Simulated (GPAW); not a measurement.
**Cost against accuracy in the optics of HfC**

Settings are changed, step by step, from a base run on HfC. The cell comes from an older database entry, whose edges can differ from later determinations, mostly by under a per cent.

Calculated with GPAW 26.7.0; DFT, LDA, plane-wave PAW (GPAW data sets), scalar-relativistic, RPA, optical limit.

Report form: the programs' logs are mostly left out.

The database entry behind the starting cell differs from later determinations by our own check (about 0.2 % long), so it need not match the best structure at ambient conditions.

**1. The structure**

Symmetry: Fm-3m, No. 225, cubic system. The conventional cell has a = 4.650 Å, b = 4.650 Å, c = 4.650 Å, α = 90.00°, β = 90.00°, γ = 90.00°. Nearest to Hf lie 6 C at 2.33 Å. C has 6 Hf at 2.33 Å nearest. Farther neighbours are not listed.

Coordinates:

```cif
data_structure
_symmetry_space_group_name_H-M 'Fm-3m'
_symmetry_Int_Tables_number 225
_cell_length_a 4.6500
_cell_length_b 4.6500
_cell_length_c 4.6500
_cell_angle_alpha 90.000
_cell_angle_beta 90.000
_cell_angle_gamma 90.000
_cell_volume 100.54
loop_
_atom_site_label
_atom_site_type_symbol
_atom_site_symmetry_multiplicity
_atom_site_Wyckoff_symbol
_atom_site_fract_x
_atom_site_fract_y
_atom_site_fract_z
_atom_site_occupancy
Hf1 Hf 4 b 0.50000 0.00000 0.00000 1
C1 C 4 a 0.00000 0.00000 0.00000 1
```

**2. Ground state**

First the ground state: is it a metal or has it a gap?

This step: DFT, LDA, plane-wave PAW (GPAW data sets), scalar-relativistic, ground state (GPAW 26.7.0).

Input file gs.py:

```python
from ase import Atoms
from ase.dft.bandgap import bandgap
from gpaw import GPAW, PW, FermiDirac

atoms = Atoms(['Hf', 'C'],
              cell=[[0.000000000000, 2.325000000000, 2.325000000000],
                    [2.325000000000, 0.000000000000, 2.325000000000],
                    [2.325000000000, 2.325000000000, 0.000000000000]],
              scaled_positions=[[0.500000000000, 0.500000000000, 0.500000000000],
                                [0.000000000000, 0.000000000000, 0.000000000000]],
              pbc=[True, True, True])
atoms.calc = GPAW(mode=PW(450), xc='LDA', kpts={'size': (8, 8, 8), 'gamma': True},
                  occupations=FermiDirac(0.05), maxiter=150, txt='gs.txt')
print('energy (eV)', atoms.get_potential_energy())
print('Fermi level (eV)', atoms.calc.get_fermi_level())
print('valence electrons', atoms.calc.get_number_of_electrons())
print('gap (eV)', bandgap(atoms.calc, output=None)[0])
print('direct gap (eV)', bandgap(atoms.calc, direct=True, output=None)[0])
atoms.calc.write('gs.gpw')
```

Run with:

```sh
OMP_NUM_THREADS=1 python gs.py
```

Elapsed: 8.1 s, on 1 thread of Arm Neoverse V1, shared host; peak memory 0.13 GiB.

This step gave:

| Quantity | Value |
| --- | --- |
| energy | -20.43 eV |
| Fermi energy | 10.58 eV |
| electrons | 16 |

There are states at the Fermi level within the smearing, so the occupations stay smeared and the carriers get a Drude term.

**3. Bands for the response**

The response needs many more empty bands than the density does.

This step: DFT, LDA, plane-wave PAW (GPAW data sets), scalar-relativistic, bands at fixed density (GPAW 26.7.0).

Input file nscf.py:

```python
from ase.dft.bandgap import bandgap
from gpaw import GPAW, FermiDirac

calc = GPAW('gs.gpw').fixed_density(kpts={'size': (24, 24, 24), 'gamma': True}, nbands=29, convergence={'bands': 23},
                                    occupations=FermiDirac(0.05), txt='nscf.txt')
print('gap (eV)', bandgap(calc, output=None)[0])
print('direct gap (eV)', bandgap(calc, direct=True, output=None)[0])
print('top band over the Fermi level (eV)', min(calc.get_eigenvalues(kpt=k)[22] for k in range(len(calc.get_ibz_k_points()))) - calc.get_fermi_level())
calc.write('full.gpw', mode='all')
```

Run with:

```sh
OMP_NUM_THREADS=1 python nscf.py
```

Elapsed: 2.2 min, on 1 thread; peak memory 0.3 GiB.

**4. Dielectric function, RPA**

Local fields let the induced charge screen the field inside the cell, which as a rule lowers ε, most along directions where the density is uneven.

This step: DFT, LDA, plane-wave PAW (GPAW data sets), scalar-relativistic, RPA, optical limit (GPAW 26.7.0).

Input file df.py:

```python
from gpaw.response.df import DielectricFunction

df = DielectricFunction('full.gpw', frequencies={'type': 'nonlinear', 'domega0': 0.03, 'omega2': 8},
                        ecut=50,
                        eta=0.1,
                        nbands=23,
                        rate=0.03,
                        txt='df.txt')
for direction in ['x']:
    df.get_dielectric_function(xc='RPA', direction=direction, filename=f'df_{direction}.csv')
```

Run with:

```sh
OMP_NUM_THREADS=1 python df.py
```

It took 37 s on 1 thread; peak memory 0.24 GiB.

Read-outs, printed or worked out from the files:

| Item | Value |
| --- | --- |
| main peak of the optical conductivity above 1 eV, first axis | 11.14 eV |
| centre of weight of the strongest loss peak in the window | 21.80 eV |

Table of Im ε, E ∥ x by photon energy; read off at these points:

photon energy (eV), Im ε, E ∥ x and a bar:
```
        1       24.0 ##############################
        2       13.1 ################
        3        9.0 ###########
        4        8.5 ##########
        5        7.8 ##########
        6        7.3 #########
        7        7.2 #########
        8        5.7 #######
        9        6.4 ########
       10        5.1 ######
       11        5.4 #######
       12        2.8 ###
       13        1.4 ##
       14        1.3 #
       15        1.1 #
       16        1.1 #
       17        1.1 #
       18        1.1 #
       19        0.7 #
       20        0.5 
       21        0.4 
       22        0.5 
       23        0.4 
       24        0.3 
       25        0.3 
       26        0.2 
       27        0.2 
       28        0.2
```

**5. Broadening, 0.3 eV**

Only the lines' width or shape changes, not the transitions.

Changes to df.py since step 4:

```diff
@@ -4,3 +4,3 @@
                         ecut=50,
-                        eta=0.1,
+                        eta=0.3,
                         nbands=23,
```

Run with:

```sh
OMP_NUM_THREADS=1 python df.py
```

Run time: 36 s. Hardware: 1 thread; peak memory 0.24 GiB.

This step gave:

| Property | Result |
| --- | --- |
| main peak of the optical conductivity above 1 eV, first axis | 8.816 eV |
| centre of weight of the strongest loss peak in the window | 21.86 eV |

The runs together. Im ε against photon energy; read off at these points:

| photon energy (eV) | base run | broadening, 0.3 eV |
| --- | --- | --- |
| 1 | 24.0 | 19.4 |
| 2 | 13.1 | 12.3 |
| 3 | 9.03 | 9.09 |
| 4 | 8.51 | 7.91 |
| 5 | 7.85 | 7.52 |
| 6 | 7.29 | 6.88 |
| 7 | 7.15 | 6.88 |
| 8 | 5.69 | 5.83 |
| 9 | 6.38 | 5.89 |
| 10 | 5.06 | 4.93 |
| 11 | 5.38 | 4.80 |
| 12 | 2.82 | 2.92 |
| 13 | 1.40 | 1.66 |
| 14 | 1.26 | 1.34 |
| 15 | 1.10 | 1.14 |
| 16 | 1.09 | 1.11 |
| 17 | 1.08 | 1.11 |
| 18 | 1.09 | 1.08 |
| 19 | 0.719 | 0.763 |
| 20 | 0.492 | 0.539 |
| 21 | 0.373 | 0.423 |
| 22 | 0.458 | 0.464 |
| 23 | 0.449 | 0.459 |
| 24 | 0.318 | 0.347 |
| 25 | 0.271 | 0.287 |
| 26 | 0.206 | 0.234 |
| 27 | 0.200 | 0.220 |
| 28 | 0.216 | 0.226 |

The conductivity's main peak above 1 eV, at 11.1 eV before, now lies at 8.82 eV and the centre of weight of the strongest loss peak goes from 21.8 to 21.9 eV, at about the same cost with the bands' step included (this step alone took 36 s, against 37 s).

**6. A changed input**

In this try the input is made faulty on purpose, to show what that does.

Changes to df.py since step 5:

```diff
@@ -4,3 +4,3 @@
                         ecut=50,
-                        eta=0.3,
+                        eta=0.005,
                         nbands=23,
```

Run with:

```sh
OMP_NUM_THREADS=1 python df.py
```

Wall time 35 s (1 thread); peak memory 0.25 GiB.

The run finished. A setting was moved off its sound value on purpose, so it serves as a test and not as the result.

The fault put into the input: a broadening far under the mesh's level spacing.

The base run's input doesn't have this fault.

The centre of weight of the strongest loss peak goes from 21.8 to 21.7 eV, at about the same cost with the bands' step included (this step alone took 35 s, against 37 s). The lines are 0.005 eV wide here and 0.1 eV there, which moves peaks by itself.

The Im ε has structure finer than the step of the table below, so its rows give means over 1 eV, whole bins alone (the curve runs from 0.305 to 28.2 eV). Peaks (eV: height): this run 0.3: 53.4, 0.5: 128, 0.6: 43.4, 0.7: 37.9, 0.9: 38.9, 1.2: 24.3, 1.6: 25.5.

The runs together. Table of Im ε by photon energy; means over each step:

| photon energy (eV) | sound run | this run |
| --- | --- | --- |
| 1 | 23.6 | 24.2 |
| 2 | 13.0 | 13.3 |
| 3 | 9.42 | 9.60 |
| 4 | 7.85 | 7.73 |
| 5 | 7.81 | 8.05 |
| 6 | 6.92 | 6.89 |
| 7 | 7.12 | 7.34 |
| 8 | 5.91 | 5.79 |
| 9 | 6.01 | 6.11 |
| 10 | 4.98 | 5.06 |
| 11 | 4.93 | 5.10 |
| 12 | 2.87 | 2.79 |
| 13 | 1.56 | 1.49 |
| 14 | 1.25 | 1.20 |
| 15 | 1.07 | 1.02 |
| 16 | 1.08 | 1.08 |
| 17 | 1.12 | 1.11 |
| 18 | 1.10 | 1.11 |
| 19 | 0.745 | 0.728 |
| 20 | 0.505 | 0.478 |
| 21 | 0.383 | 0.362 |
| 22 | 0.450 | 0.448 |
| 23 | 0.463 | 0.463 |
| 24 | 0.333 | 0.321 |
| 25 | 0.269 | 0.263 |
| 26 | 0.215 | 0.203 |
| 27 | 0.203 | 0.193 |

**7. Summary of results**

| Item | Value |
| --- | --- |
| main peak of the optical conductivity above 1 eV, first axis | 11.1 eV |
| centre of weight of the strongest loss peak in the window, first axis | 21.8 eV |

In words: The centre of weight of the loss peak changes by under 1 % in “broadening, 0.3 eV”. The carriers' damping of 0.03 eV is typed, not computed; it shapes the response at the lowest energies. Spin-orbit coupling is left out although heavy atoms are present. The sum runs over mesh points, so small or evenly spaced maxima can still be ripples of the mesh. The curves end at 28 eV, about where the summed bands run out. In this version of GPAW the matrix elements of the optical limit are incomplete, which can lower ε − 1 by up to a tenth where first-row anions or d states rule, and shift it by more in d metals. GPAW's carrier term has the form −ωp²/(ω + i·rate)², which damps like twice the rate and fails at low energy, so the curves leave the lowest energies out.

[Machine, clock and banner lines and Python warnings are left out of the logs.]

[Logs are printed without paths, hosts, clocks, repeated set-up lines and the standing remarks that a program may print on its own settings, such as how far it seeks lower states.]

[Hosts, paths, dates, database ids (printed as entryN), source tags and the programs' standing remarks are cut or masked in the printed files.]
